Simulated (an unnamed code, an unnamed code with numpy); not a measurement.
# TiO2 (Rutile): deformation potentials from strained cells, part 2 of 2

Wanted: volume and shear deformation potentials of TiO2 (Rutile), with elastic constants from the same runs. The cell was relaxed beforehand at this level; its volume lies 0.6 % under that of the starting entry.

unnamed code; DFT PBEsol, scalar-relativistic, plane waves, PAW; PAW set soft_1.

So far. Step 5 (Strained cell: uniform, -0.5 %): The pressure is 3.64 GPa.

## 9. Strained cell: along z, -0.5 %

The cell differs from the one that the last finished run ended in (c 2.954 → 2.924 Å).

The input, input.yaml:

```yaml
crystal:
  lattice:
    - [4.591557563, 0.0, 0.0]
    - [0.0, 4.591557563, 0.0]
    - [0.0, 0.0, 2.9243450395]
  atoms:
    - { symbol: Ti, position: [0.0, 0.0, 0.0] }
    - { symbol: Ti, position: [0.5, 0.5, 0.5] }
    - { symbol: O, position: [0.3044241433, 0.3044241433, 0.0] }
    - { symbol: O, position: [0.1955758567, 0.8044241433, 0.5] }
    - { symbol: O, position: [0.6955758567, 0.6955758567, 0.0] }
    - { symbol: O, position: [0.8044241433, 0.1955758567, 0.5] }
kpoints:
  mp_grid: { grid: [4, 4, 6] }
hamiltonian:
  xc: pbesol
  pseudopotentials: { kind: paw, paw: { folder: soft_1 }, xc_functional: pbe }
scf:
  occupations: { method: gaussian, width: 0.01 }
  n_extra_bands: 9
output:
  forces: true
  stress: true
  eigenvalues: true
  eigenstates:
    kpoints:
      - [0.0, 0.0, 0.0]
      - [0.5, 0.5, 0.0]
      - [0.0, 0.5, 0.5]
      - [0.5, 0.0, 0.5]
      - [0.0, 0.0, 0.0]
  write_potential: true
  volumetric_format: npy
basis:
  ecutwfc: 600.0
relax:
  adjacent_minimum: "off"
  f_tol: 0.002
  max_steps: 30
```

Run with:

```console
dft run input.yaml --threads 4 --pin off --max-ram 16384MiB --backend cpu --events-out ev --progress --plain --runs-dir out
```

Wall time 3.9 s (4 threads of Arm Neoverse V1, shared host); peak memory 0.44 GiB; 14 s of CPU time.

From the run's Fermi level; bands 1 to 24 are filled. Levels at the listed points:

```
 k1   k2   k3  band 22 (eV)  band 23 (eV)  band 24 (eV)  band 25 (eV)  band 26 (eV)  band 27 (eV)
  0    0    0        -1.384        -1.384       -0.9413        0.9413         1.211         1.543
0.5  0.5    0         -2.19        -2.019        -2.019        0.9721        0.9721         1.665
  0  0.5  0.5        -3.026        -1.989        -1.989        0.9879        0.9879         2.416
0.5    0  0.5        -3.026        -1.989        -1.989        0.9879        0.9879         2.416
  0    0    0        -1.384        -1.384       -0.9413        0.9413         1.211         1.543
```

## 10. Deformation potentials

Levels of different cells share no zero. Differences between bands need none; single edges are taken against the potential at the nuclei and a deep semicore band.

This step: DFT PBEsol, scalar-relativistic, plane waves, PAW; PAW set soft_1 (unnamed code with numpy post-processing).

Numbers from this step:

| Property | Result |
| --- | --- |
| modulus for uniform scaling (Voigt) | 233.2 GPa |
| conduction volume potential | 1.842 eV, from the deepest semicore band |
| valence volume potential | 2.71 eV, from the deepest semicore band |
| longitudinal constants | 278, 278, 500.7 GPa, along x, y and z of the run's Cartesian frame, ions relaxed |
| effective acoustic potentials | 3.13, 4.79 eV, electrons and holes, as the scattering model takes them: the volume part, with a shear part where a uniaxial potential or b and d were obtained; below cubic symmetry the r.m.s. over the strain directions that were run, each counted once |
| bulk modulus | 223.7 GPa |
| volume deformation potential of the gap | -0.868 eV, dE_gap/dlnV |
| pressure coefficient of the gap | 2.4 meV/GPa |

Central differences at +-0.005; hydro per unit volume strain; mean over a degenerate set; potential at the nuclei: smooth potential under a Gaussian of 0.2 Å, mean over atoms; neither reference gives absolute potentials. Deformation, by row:

```
strain        band  point  kx (Å⁻¹)  ky (Å⁻¹)  kz (Å⁻¹)  dE/d(strain), from the electrostatic potential at the nuclei (eV)  the same from the deepest semicore band (eV)  lowest branch less the mean (eV)  highest branch less the mean (eV)
 hydro  conduction      Γ         0         0         0                                                              0.271                                         1.842                                 -                                  -
 hydro  conduction      M    -0.684    -0.684         0                                                               0.36                                         1.931                                 0                                  0
 hydro  conduction      R         0    -0.684    -1.069                                                             -0.148                                         1.423                                 0                                  0
 hydro     valence      Γ         0         0         0                                                              1.139                                          2.71                                 -                                  -
    xx  conduction      Γ         0         0         0                                                              -0.53                                         0.558                                 -                                  -
    xx  conduction      M    -0.684    -0.684         0                                                             -0.807                                         0.282                                 0                                  0
    xx  conduction      R         0    -0.684    -1.069                                                              0.887                                         1.976                                 0                                  0
    xx  conduction      R    -0.684         0    -1.069                                                             -1.839                                         -0.75                                 0                                  0
    xx     valence      Γ         0         0         0                                                              -0.37                                         0.719                                 -                                  -
    zz  conduction      Γ         0         0         0                                                              1.853                                         4.397                                 -                                  -
    zz  conduction      M    -0.684    -0.684         0                                                              2.689                                         5.233                                 0                                  0
    zz  conduction      R         0    -0.684    -1.069                                                              0.497                                         3.041                                 0                                  0
    zz     valence      Γ         0         0         0                                                              4.189                                         6.733                                 -                                  -
```

One per cent more volume, by uniform scaling, moves the gap of 1.87 eV by -9 meV.

## 11. Outcome

```yaml
modulus_for_uniform_scaling_voigt: 233.2 GPa
conduction_volume_potential: 1.842 eV, from the deepest semicore band
valence_volume_potential: 2.71 eV, from the deepest semicore band
longitudinal_constants: 278, 278, 500.7 GPa, along x, y and z of the run's Cartesian frame, ions relaxed
effective_acoustic_potentials: 3.13, 4.79 eV, electrons and holes, as the scattering model takes them: the volume part, with a shear part where a uniaxial potential or b and d were obtained; below cubic symmetry the r.m.s. over the strain directions that were run, each counted once
bulk_modulus: 223.7 GPa
volume_deformation_potential_of_the_gap: -0.868 eV, dE_gap/dlnV
pressure_coefficient_of_the_gap: 2.4 meV/GPa
```

The gap changes by -0.87 eV per unit of uniform volume strain, and by 2 meV per GPa of hydrostatic pressure. Uniform shrinking of the cell opens the gap. Differences between bands need no reference. Shifts of a single edge depend on the reference, and neither one used here is absolute. The PAW files were made for PBE, whichever functional acts on the valence electrons. Below cubic symmetry pressure strains the axes unequally, so the pressure coefficient is built from the potentials along the axes and differs from −a/B.

[Launcher and loader lines and one remark on files are left out of these logs.]

[Logs are printed without paths, hosts, clocks, repeated set-up lines and the standing remarks that a program may print on its own settings, such as how far it seeks lower states.]

[Hosts, paths, dates, database ids (printed as entryN), source tags and the programs' standing remarks are cut or masked in the printed files.]
